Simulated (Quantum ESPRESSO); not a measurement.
# SiC (Moissanite 3C): potentials for phonons

Wanted: the same phonon run on SiC (Moissanite 3C) at several levels.

Program: Quantum ESPRESSO 7.5. Level of theory: DFT LDA, scalar-relativistic, plane waves, PseudoDojo norm-conserving pseudopotentials. Results are calculated unless marked as measured.

The experiments to compare with:

For SiC, 3C polytype (zincblende) (single crystals from silicon oxide and carbon black reaction at 2800 K, annealed in air), “On melting of silicon carbide under pressure” (2012, arxiv:1210.3244) quotes earlier work: lattice constant a (a of cubic 3C-SiC starting crystals) 4.357 Å [Starting-material characterisation; no method, uncertainty or temperature given].

“Infrared properties of SiC particles” (1999, arxiv:astro-ph/9903031) quotes from earlier work for SiC, 3C (beta, cubic zinc blende) (literature average; scatter up to 0.2): ε∞ (high-frequency dielectric constant) 6.49 [average of published experimental values; polytype label garbled in the row, 3C inferred …].

“The effects of helium, strontium, and silver triple ions implanted into SiC” (2023, pmc:10585298) reports for SiC, zincblende 3C (polycrystalline, some 6H present), by Raman spectroscopy, 532 nm (un-implanted polycrystalline wafer, mainly 3C with some 6H): Raman mode (TO, upper component of the split transverse peak) about 794.3 cm⁻¹ [polycrystalline mixed 3C/6H wafer; TO peak is split, unlike ideal 3C].

“Optical properties of silicon carbide for astrophysical applications I. New laboratory infrared reflectance spectra and optical constants” (2008, arxiv:0803.1210) reports for SiC, 3C (zinc blende), by FTIR reflectance, classical dispersion analysis (high-purity CVD 3C-SiC wafer, 292 K): infrared mode (TO at Gamma) about 797.5 cm⁻¹ [TO position from reflectance band and dispersion fit; imperfect surface polish].

This is a report of a sequence of runs, with most program output left out.

### 1. The structure

Symmetry: F-43m, No. 216, cubic system. Conventional cell: a = 4.358 Å, b = 4.358 Å, c = 4.358 Å, α = 90.00°, β = 90.00°, γ = 90.00°. Nearest to Si lie 4 C at 1.89 Å. Nearest to C lie 4 Si at 1.89 Å. Farther neighbours are not listed.

### 2. A first look

Before anything dear is run, a loose run with smearing shows whether this is a metal and how far the cell is from rest.

probe.in reads:

```
&control
   calculation = 'scf'
   prefix = 'x'
   outdir = './tmp'
   pseudo_dir = './pseudo'
   tprnfor = .true.
   tstress = .true.
   verbosity = 'high'
/
&system
   ibrav = 0
   nat = 2
   ntyp = 2
   ecutwfc = 74.0
   occupations = 'smearing'
   smearing = 'gaussian'
   degauss = 0.01
/
&electrons
   conv_thr = 1.0d-07
   mixing_beta = 0.7
   electron_maxstep = 100
/
ATOMIC_SPECIES
 Si     28.0850  Si.upf
 C      12.0110  C.upf
CELL_PARAMETERS angstrom
     0.000000000    2.179000000    2.179000000
     2.179000000    0.000000000    2.179000000
     2.179000000    2.179000000    0.000000000
ATOMIC_POSITIONS crystal
 Si     0.000000000   0.000000000   0.000000000
 C      0.250000000   0.250000000   0.250000000
K_POINTS automatic
 8 8 8 0 0 0
```

On the command line:

```
> OMP_NUM_THREADS=1 mpirun -n 4 pw.x -nk 4 -in probe.in > probe.out
```

The job ended after 2.2 s (4 MPI ranks of Intel Xeon 6975P-C (Granite Rapids), shared host; 7.5 s of CPU time).

Numbers from this step:

```
volume per atom   : 10.35 Å³
pressure          : -5.214 GPa
gap on the k-mesh : 1.328 eV
```

A gap of 1.3 eV opens on this mesh, so the crystal is taken as an insulator; the start stands at -5.2 GPa.

### 3. Relaxing the cell and atoms

Frequencies change by per cents with a per cent of volume, so the structure is first brought to rest at this level of theory.

relax.in reads:

```
&control
   calculation = 'vc-relax'
   prefix = 'x'
   outdir = './tmp'
   pseudo_dir = './pseudo'
   tprnfor = .true.
   tstress = .true.
   forc_conv_thr = 2.0d-05
   etot_conv_thr = 1.0d-07
   nstep = 40
/
&system
   ibrav = 0
   nat = 2
   ntyp = 2
   ecutwfc = 74.0
   occupations = 'fixed'
   nbnd = 6
/
&electrons
   conv_thr = 1.0d-11
   mixing_beta = 0.7
   electron_maxstep = 100
/
&ions
/
&cell
   press_conv_thr = 0.2
/
ATOMIC_SPECIES
 Si     28.0850  Si.upf
 C      12.0110  C.upf
CELL_PARAMETERS angstrom
     0.000000000    2.179000000    2.179000000
     2.179000000    0.000000000    2.179000000
     2.179000000    2.179000000    0.000000000
ATOMIC_POSITIONS crystal
 Si     0.000000000   0.000000000   0.000000000
 C      0.250000000   0.250000000   0.250000000
K_POINTS automatic
 10 10 10 0 0 0
```

On the command line:

```
> OMP_NUM_THREADS=1 mpirun -n 4 pw.x -nk 4 -in relax.in > relax.out
```

The job ended after 7.4 s (4 MPI ranks; 28 s of CPU time).

Step by step:

```
step  energy less that of the first step (eV)  largest force (eV/Å)  pressure (GPa)  volume (Å³)
   1                                   0.0000                0.0000           -5.23        20.69
   2                                  -0.0079                0.0000            0.73        20.15
   3                                  -0.0080                0.0000           -0.02        20.21
   4                                  -0.0080                0.0000            0.00        20.21
   5                                  -0.0071                0.0000           -0.06        20.21
```

```csv
"conventional cell, symmetrised",before,after,change
a (Å),4.358,4.324,-0.8 %
b (Å),4.358,4.324,-0.8 %
c (Å),4.358,4.324,-0.8 %
volume (Å³/atom),10.35,10.10,-2.3 %
```

Final coordinates:

```
Si C
1.0
     0.00000    2.16190    2.16190
     2.16190    0.00000    2.16190
     2.16190    2.16190    0.00000
Si C
1 1
Direct
  0.00000 0.00000 0.00000
  0.25000 0.25000 0.25000
```

The last row of the table of steps is pw.x's closing run on a basis chosen anew for the final cell, so its energy can jump.

This step gave:

```yaml
volume_per_atom: 10.10 Å³
pressure: -0.05600 GPa
gap_on_the_k_mesh: 1.309 eV
```

The volume changes by -2.3 % from the cell with which this run began.

### 4. Ground state

Perturbation theory inherits every error of the wavefunctions, so the threshold is set near the limit of the arithmetic. With a gap, occupations are fixed, which also allows the response to an electric field.

scf.in reads:

```
&control
   calculation = 'scf'
   prefix = 'x'
   outdir = './tmp'
   pseudo_dir = './pseudo'
   tprnfor = .true.
   tstress = .true.
/
&system
   ibrav = 0
   nat = 2
   ntyp = 2
   ecutwfc = 74.0
   occupations = 'fixed'
   nbnd = 6
/
&electrons
   conv_thr = 1.0d-12
   mixing_beta = 0.7
   electron_maxstep = 100
/
ATOMIC_SPECIES
 Si     28.0850  Si.upf
 C      12.0110  C.upf
CELL_PARAMETERS angstrom
     0.000000000    2.161898294    2.161898294
     2.161898294    0.000000000    2.161898294
     2.161898294    2.161898294    0.000000000
ATOMIC_POSITIONS crystal
 Si     0.000000000   0.000000000   0.000000000
 C      0.250000000   0.250000000   0.250000000
K_POINTS automatic
 10 10 10 0 0 0
```

On the command line:

```
> OMP_NUM_THREADS=1 mpirun -n 4 pw.x -nk 4 -in scf.in > scf.out
```

Wall time 2.7 s (4 MPI ranks).

The cell stands at -0.056 GPa, close enough for phonons.

### 5. Zone-centre response

At q = 0 one unit cell holds all displacements; symmetry groups them into irreducible representations that are solved one by one. The response to a field gives ε∞ and the Born charges, which polar modes need.

ph.in reads:

```
phonons
&inputph
   prefix = 'x'
   outdir = './tmp'
   fildyn = 'g.dyn'
   tr2_ph = 1.0d-18
   epsil = .true.
/
0.000000000000 0.000000000000 0.000000000000
```

On the command line:

```
> OMP_NUM_THREADS=1 mpirun -n 4 ph.x -nk 4 -in ph.in > ph.out
```

The job ended after 15 s (4 MPI ranks).

Read from the output:

- miss of the charge sum rule: 0.007330 e
- largest acoustic frequency at the zone centre before the sum rule: -1.92 cm⁻¹
- highest optical zone-centre mode (no LO-TO term): 799.2 cm⁻¹
- lowest optical zone-centre mode: 799.2 cm⁻¹
- mean high-frequency dielectric constant: 6.905
- largest Born charge in size (third of the trace): 2.728 e

Born charge (rows field, columns displacement), before the sum rule (e), principal values of the symmetric part by kind of site:

| atom | atoms with these values | low | middle | high | mean |
| --- | --- | --- | --- | --- | --- |
| Si1 | 1 | 2.72 | 2.72 | 2.72 | 2.72 |
| C2 | 1 | -2.73 | -2.73 | -2.73 | -2.73 |

In full for C2:

```
-2.73  0.00  0.00
 0.00 -2.73  0.00
 0.00  0.00 -2.73
```

High-frequency dielectric tensor:

```
6.91 0.00 0.00
0.00 6.91 0.00
0.00 0.00 6.91
```

The acoustic modes at Γ come out as far as 1.9 cm⁻¹ from zero, where they should vanish, a small numerical error; the Born charges miss their sum rule by 0.0073 e, which is good.

### 6. Modes with the sum rule

A rigid shift of the crystal must cost nothing, but grids and finite bases break this; the acoustic sum rule is imposed before the matrix is diagonalised again. With Born charges the intensities follow, and the static dielectric tensor.

dynmat.in reads:

```
&input
   fildyn = 'g.dyn'
   asr = 'simple'
   fileig = 'dynmat.eig'
   lperm = .true.
/
```

On the command line:

```
> dynmat.x -in dynmat.in > dynmat.out
```

It took 0.72 s on 1 thread.

Read from the output:

* mean static dielectric constant: 10.27

Unit eigenvectors of the mass-weighted matrix after the sum rule; no LO-TO term. Modes at Γ, with each element's share of the kinetic energy:

```csv
mode,frequency (cm⁻¹),symmetry,Si %,C %
1,0.0,acoustic,70,30
2,0.0,acoustic,70,30
3,0.0,acoustic,70,30
4,799.2,T2,30,70
5,799.2,T2,30,70
6,799.2,T2,30,70
```

Displacements in mode 4 (799.2 cm⁻¹), the largest set to 1:
```
Si1  0.18 -0.43  0.28
C2  -0.42  1.00 -0.65
```

Degenerate modes summed, no LO-TO term. Infrared lines, with heights relative to the strongest:

```csv
position (cm⁻¹),lines merged,label,"IR intensity, relative"
799,3,T2,100
```

Static dielectric tensor (ions relaxed, fixed cell):

```
10.27  0.00  0.00
 0.00 10.27  0.00
 0.00  0.00 10.27
```

The rule moves no optical mode by more than 0.1 cm⁻¹.

### 7. The LO-TO splitting (1 0 0)

A longitudinal polar mode sets up a macroscopic field that stiffens it; the term hangs on the direction from which q goes to zero.

dynmat.in reads:

```
&input
   fildyn = 'g.dyn'
   asr = 'simple'
   fileig = 'dynmat.eig'
   q(1) = 1.0
   q(2) = 0.0
   q(3) = 0.0
/
```

On the command line:

```
> dynmat.x -in dynmat.in > dynmat.out
```

Wall time 0.71 s (1 thread).

Numbers from this step:

* highest mode moved by the LO-TO term: 974.6 cm⁻¹

Zone-centre frequencies as printed; negative means imaginary. Modes:

| mode | frequency (cm⁻¹) |
| --- | --- |
| 1 | 0 |
| 2 | 0 |
| 3 | 0 |
| 4 | 799.2 |
| 5 | 799.2 |
| 6 | 974.6 |

The field moves one mode, from 799 to 975 cm⁻¹; the others stay.

### 8. Relaxation, LDA, GBRV ultrasoft

Each level has its own equilibrium cell, and frequencies belong to that cell.

The potential files change with the level, under the same file names as before.

This step: DFT LDA, scalar-relativistic, plane waves, GBRV ultrasoft pseudopotentials (Quantum ESPRESSO 7.5).

Changes to relax.in since step 3:

```diff
@@ -15,3 +15,4 @@
    ntyp = 2
-   ecutwfc = 74.0
+   ecutwfc = 45.0
+   ecutrho = 270.0
    occupations = 'fixed'
@@ -33,5 +34,5 @@
 CELL_PARAMETERS angstrom
-     0.000000000    2.179000000    2.179000000
-     2.179000000    0.000000000    2.179000000
-     2.179000000    2.179000000    0.000000000
+     0.000000000    2.161898294    2.161898294
+     2.161898294    0.000000000    2.161898294
+     2.161898294    2.161898294    0.000000000
 ATOMIC_POSITIONS crystal
```

On the command line:

```
> OMP_NUM_THREADS=1 mpirun -n 4 pw.x -nk 4 -in relax.in > relax.out
```

Wall time 5.2 s (4 MPI ranks).

Relaxation path:

```csv
step,energy less that of the first step (eV),largest force (eV/Å),pressure (GPa),volume (Å³)
1,0.0000,0.0000,0.70,20.21
2,-0.0002,0.0000,-0.12,20.28
3,-0.0002,0.0000,0.00,20.27
4,-0.0002,0.0000,0.00,20.27
5,-0.0002,0.0000,0.00,20.27
```

```
conventional cell, symmetrised  before  after  change
                         a (Å)   4.324  4.328  +0.1 %
                         b (Å)   4.324  4.328  +0.1 %
                         c (Å)   4.324  4.328  +0.1 %
              volume (Å³/atom)   10.10  10.14  +0.3 %
```

Final coordinates:

```cif
data_structure
_symmetry_space_group_name_H-M 'P 1'
_symmetry_Int_Tables_number 1
_cell_length_a 3.0605
_cell_length_b 3.0605
_cell_length_c 3.0605
_cell_angle_alpha 60.000
_cell_angle_beta 60.000
_cell_angle_gamma 60.000
_cell_volume 20.27
loop_
_atom_site_label
_atom_site_type_symbol
_atom_site_fract_x
_atom_site_fract_y
_atom_site_fract_z
_atom_site_occupancy
Si1 Si 0.00000 0.00000 0.00000 1
C2 C 0.25000 0.25000 0.25000 1
```

Read from the output:

```
volume per atom   : 10.14 Å³
pressure          : 0.002 GPa
gap on the k-mesh : 1.301 eV
```

The volume changes by +0.3 % from the cell with which this run began.

### 9. Self-consistent run for the response, LDA, GBRV ultrasoft

Changes to scf.in since step 4:

```diff
@@ -12,3 +12,4 @@
    ntyp = 2
-   ecutwfc = 74.0
+   ecutwfc = 45.0
+   ecutrho = 270.0
    occupations = 'fixed'
@@ -25,5 +26,5 @@
 CELL_PARAMETERS angstrom
-     0.000000000    2.161898294    2.161898294
-     2.161898294    0.000000000    2.161898294
-     2.161898294    2.161898294    0.000000000
+     0.000000000    2.164088664    2.164088664
+     2.164088664    0.000000000    2.164088664
+     2.164088664    2.164088664    0.000000000
 ATOMIC_POSITIONS crystal
```

On the command line:

```
> OMP_NUM_THREADS=1 mpirun -n 4 pw.x -nk 4 -in scf.in > scf.out
```

The job ended after 2.1 s (4 MPI ranks; 7.4 s of CPU time).

### 10. Zone-centre response, LDA, GBRV ultrasoft

It starts from a fresh copy of the ground state of step 9.

ph.in is that of step 5.

On the command line:

```
> OMP_NUM_THREADS=1 mpirun -n 4 ph.x -nk 4 -in ph.in > ph.out
```

Elapsed: 11 s, on 4 MPI ranks.

This step gave:

- miss of the charge sum rule: 0.008440 e
- largest acoustic frequency at the zone centre before the sum rule: -6.41 cm⁻¹
- highest optical zone-centre mode (no LO-TO term): 798.6 cm⁻¹
- lowest optical zone-centre mode: 798.6 cm⁻¹
- mean high-frequency dielectric constant: 6.954
- largest Born charge in size (third of the trace): 2.737 e

Born charge (rows field, columns displacement), before the sum rule (e), principal values of the symmetric part by kind of site:

```
atom  atoms with these values    low  middle   high   mean
 Si1                        1   2.73    2.73   2.73   2.73
  C2                        1  -2.74   -2.74  -2.74  -2.74
```

In full for Si1:

```
2.73 0.00 0.00
0.00 2.73 0.00
0.00 0.00 2.73
```

The acoustic modes at Γ come out as far as 6.4 cm⁻¹ from zero, where they should vanish, a small numerical error; the Born charges miss their sum rule by 0.0084 e, which is good.

### 11. Modes with the sum rule, LDA, GBRV ultrasoft

dynmat.in reads:

```
&input
   fildyn = 'g.dyn'
   asr = 'simple'
   fileig = 'dynmat.eig'
   lperm = .true.
/
```

On the command line:

```
> dynmat.x -in dynmat.in > dynmat.out
```

The job ended after 0.71 s (1 thread).

Read from the output:

- mean static dielectric constant: 10.33

Unit eigenvectors of the mass-weighted matrix after the sum rule; no LO-TO term. Modes at Γ, with each element's share of the kinetic energy:

```
mode  frequency (cm⁻¹)  symmetry  Si %  C %
   1               0.0  acoustic    70   30
   2               0.0  acoustic    70   30
   3               0.0  acoustic    70   30
   4             798.6        T2    30   70
   5             798.6        T2    30   70
   6             798.6        T2    30   70
```

With LDA and GBRV ultrasoft the highest optical mode lies at 799 cm⁻¹, -0.1 % from the first level, in a cell 0.3 % larger.

### 12. The LO-TO splitting (0 0 1)

dynmat.in reads:

```
&input
   fildyn = 'g.dyn'
   asr = 'simple'
   fileig = 'dynmat.eig'
   q(1) = 0.0
   q(2) = 0.0
   q(3) = 1.0
/
```

On the command line:

```
> dynmat.x -in dynmat.in > dynmat.out
```

Elapsed: 0.72 s, on 1 thread.

Read from the output:

```
highest mode moved by the LO-TO term : 973.5 cm⁻¹
```

Zone-centre frequencies as printed; negative means imaginary. Modes:

```csv
mode,frequency (cm⁻¹)
1,0
2,0
3,0
4,798.6
5,798.6
6,973.5
```

The field moves one mode, from 799 to 974 cm⁻¹; the others stay.

### 13. All levels side by side

Simple sum rule. Levels:

| functional | potentials | ecutwfc (Ry) | k mesh | volume (Å³/atom) | pressure (GPa) | gap (eV) | optical mode 1 (cm⁻¹) | optical mode 2 (cm⁻¹) | optical mode 3 (cm⁻¹) | mean ε∞ | CPU time (s) |
| --- | --- | --- | --- | --- | --- | --- | --- | --- | --- | --- | --- |
| LDA | PseudoDojo norm-conserving | 74 | 10x10x10 | 10.1 | -0.06 | 1.309 | 799.2 | 799.2 | 799.2 | 6.905 | 67.7 |
| LDA | GBRV ultrasoft | 45 | 10x10x10 | 10.13 | 0 | 1.301 | 798.6 | 798.6 | 798.6 | 6.954 | 48.3 |

### 14. Outcome

| Item | Value |
| --- | --- |
| space group after relaxation | F-43m |
| volume per atom | 10.1 Å³ |
| gap on the k-mesh | 1.31 eV |
| highest optical zone-centre mode (no LO-TO term) | 799.2 cm⁻¹ |
| highest mode moved by the LO-TO term | 974.6 cm⁻¹ |
| mean high-frequency dielectric constant | 6.91 |
| largest Born charge in size (third of the trace) | 2.73 e |
| mean static dielectric constant | 10.3 |
| imaginary optical modes at the zone centre, first level (no q mesh in this session) | none |
| highest listed optical mode, LDA with PseudoDojo NC | 799.2 cm⁻¹ |
| highest listed optical mode, LDA with GBRV ultrasoft | 798.6 cm⁻¹ |

In words: Counted from their means, the levels span 0.3 % in volume and 0.1 % in the highest listed mode, with one functional throughout. Left out of this account: PBE with PseudoDojo NC, since it is gradient-corrected and no frozen-mode check or second program bears its response out. What is said of the levels holds for those shown. At the LDA level the optical modes of SiC (Moissanite 3C) at the zone centre (no LO-TO term) lie at 799 cm⁻¹. Along the directions run, the highest mode that the macroscopic field moves lies at 975 cm⁻¹. Lattice motion raises the mean dielectric constant from 6.905 to 10.27. The Lyddane-Sachs-Teller relation holds: (ωLO/ωTO)² is 1.49 and ε₀/ε∞ is 1.49. These are harmonic frequencies at zero temperature: anharmonic shifts and linewidths and thermal expansion are left out. The relaxation ran at 74 Ry, under the 82 Ry recommended for these files; the stress of so short a basis can leave the cell about one per cent too small. The LDA runs differ in the fit of the correlation energy, Perdew-Zunger in some and Perdew-Wang in others.

Computed beside measured:

| quantity | measured | LDA PseudoDojo norm-conserving, Quantum ESPRESSO | LDA GBRV ultrasoft, Quantum ESPRESSO |
| --- | --- | --- | --- |
| lattice constant a (Å) | 4.357 | 4.324 (-0.8 %) | 4.328 (-0.7 %) |
| ε∞ (mean of the tensor) | 6.49 | 6.91 (+6.4 %) | 6.95 (+7.1 %) |
| Raman mode, TO, upper component of the … (cm⁻¹) | 794.3 | 799 (+0.6 %) | 799 (+0.5 %) |
| infrared mode, TO at Gamma (cm⁻¹) | 797.5 | 799 (+0.2 %) | 799 (+0.1 %) |

Measured values from arxiv:1210.3244 (2012), arxiv:astro-ph/9903031 (1999), pmc:10585298 (2023) and arxiv:0803.1210 (2008).

How well it matches: The lattice constant a is off by -0.8 % at LDA PseudoDojo norm-conserving, Quantum ESPRESSO: fair agreement. The ε∞ is off by +6.4 % at LDA PseudoDojo norm-conserving, Quantum ESPRESSO: good agreement. The Raman mode is off by +0.6 % at LDA PseudoDojo norm-conserving, Quantum ESPRESSO: good agreement. The infrared mode is off by +0.2 % at LDA PseudoDojo norm-conserving, Quantum ESPRESSO: good agreement. Of the levels listed, nearest comes LDA GBRV ultrasoft, Quantum ESPRESSO (+0.1 %). The grades are ours: good and fair within 0.7 and 1.5 % for the lattice constant a, 7 and 18 % for the ε∞, 3 and 7 % for the Raman mode and 3 and 7 % for the infrared mode. Zero-point motion and thermal expansion (measured at up to 292 K) are not in the computed lattice constants, Raman mode and infrared mode.

[Host names and launcher messages were left out of these logs when they were recorded.]

[Logs are printed without paths, hosts, clocks, repeated set-up lines and the standing remarks that a program may print on its own settings, such as how far it seeks lower states.]

[Hosts, paths, dates, database ids (printed as entryN), source tags and the programs' standing remarks are cut or masked in the printed files.]
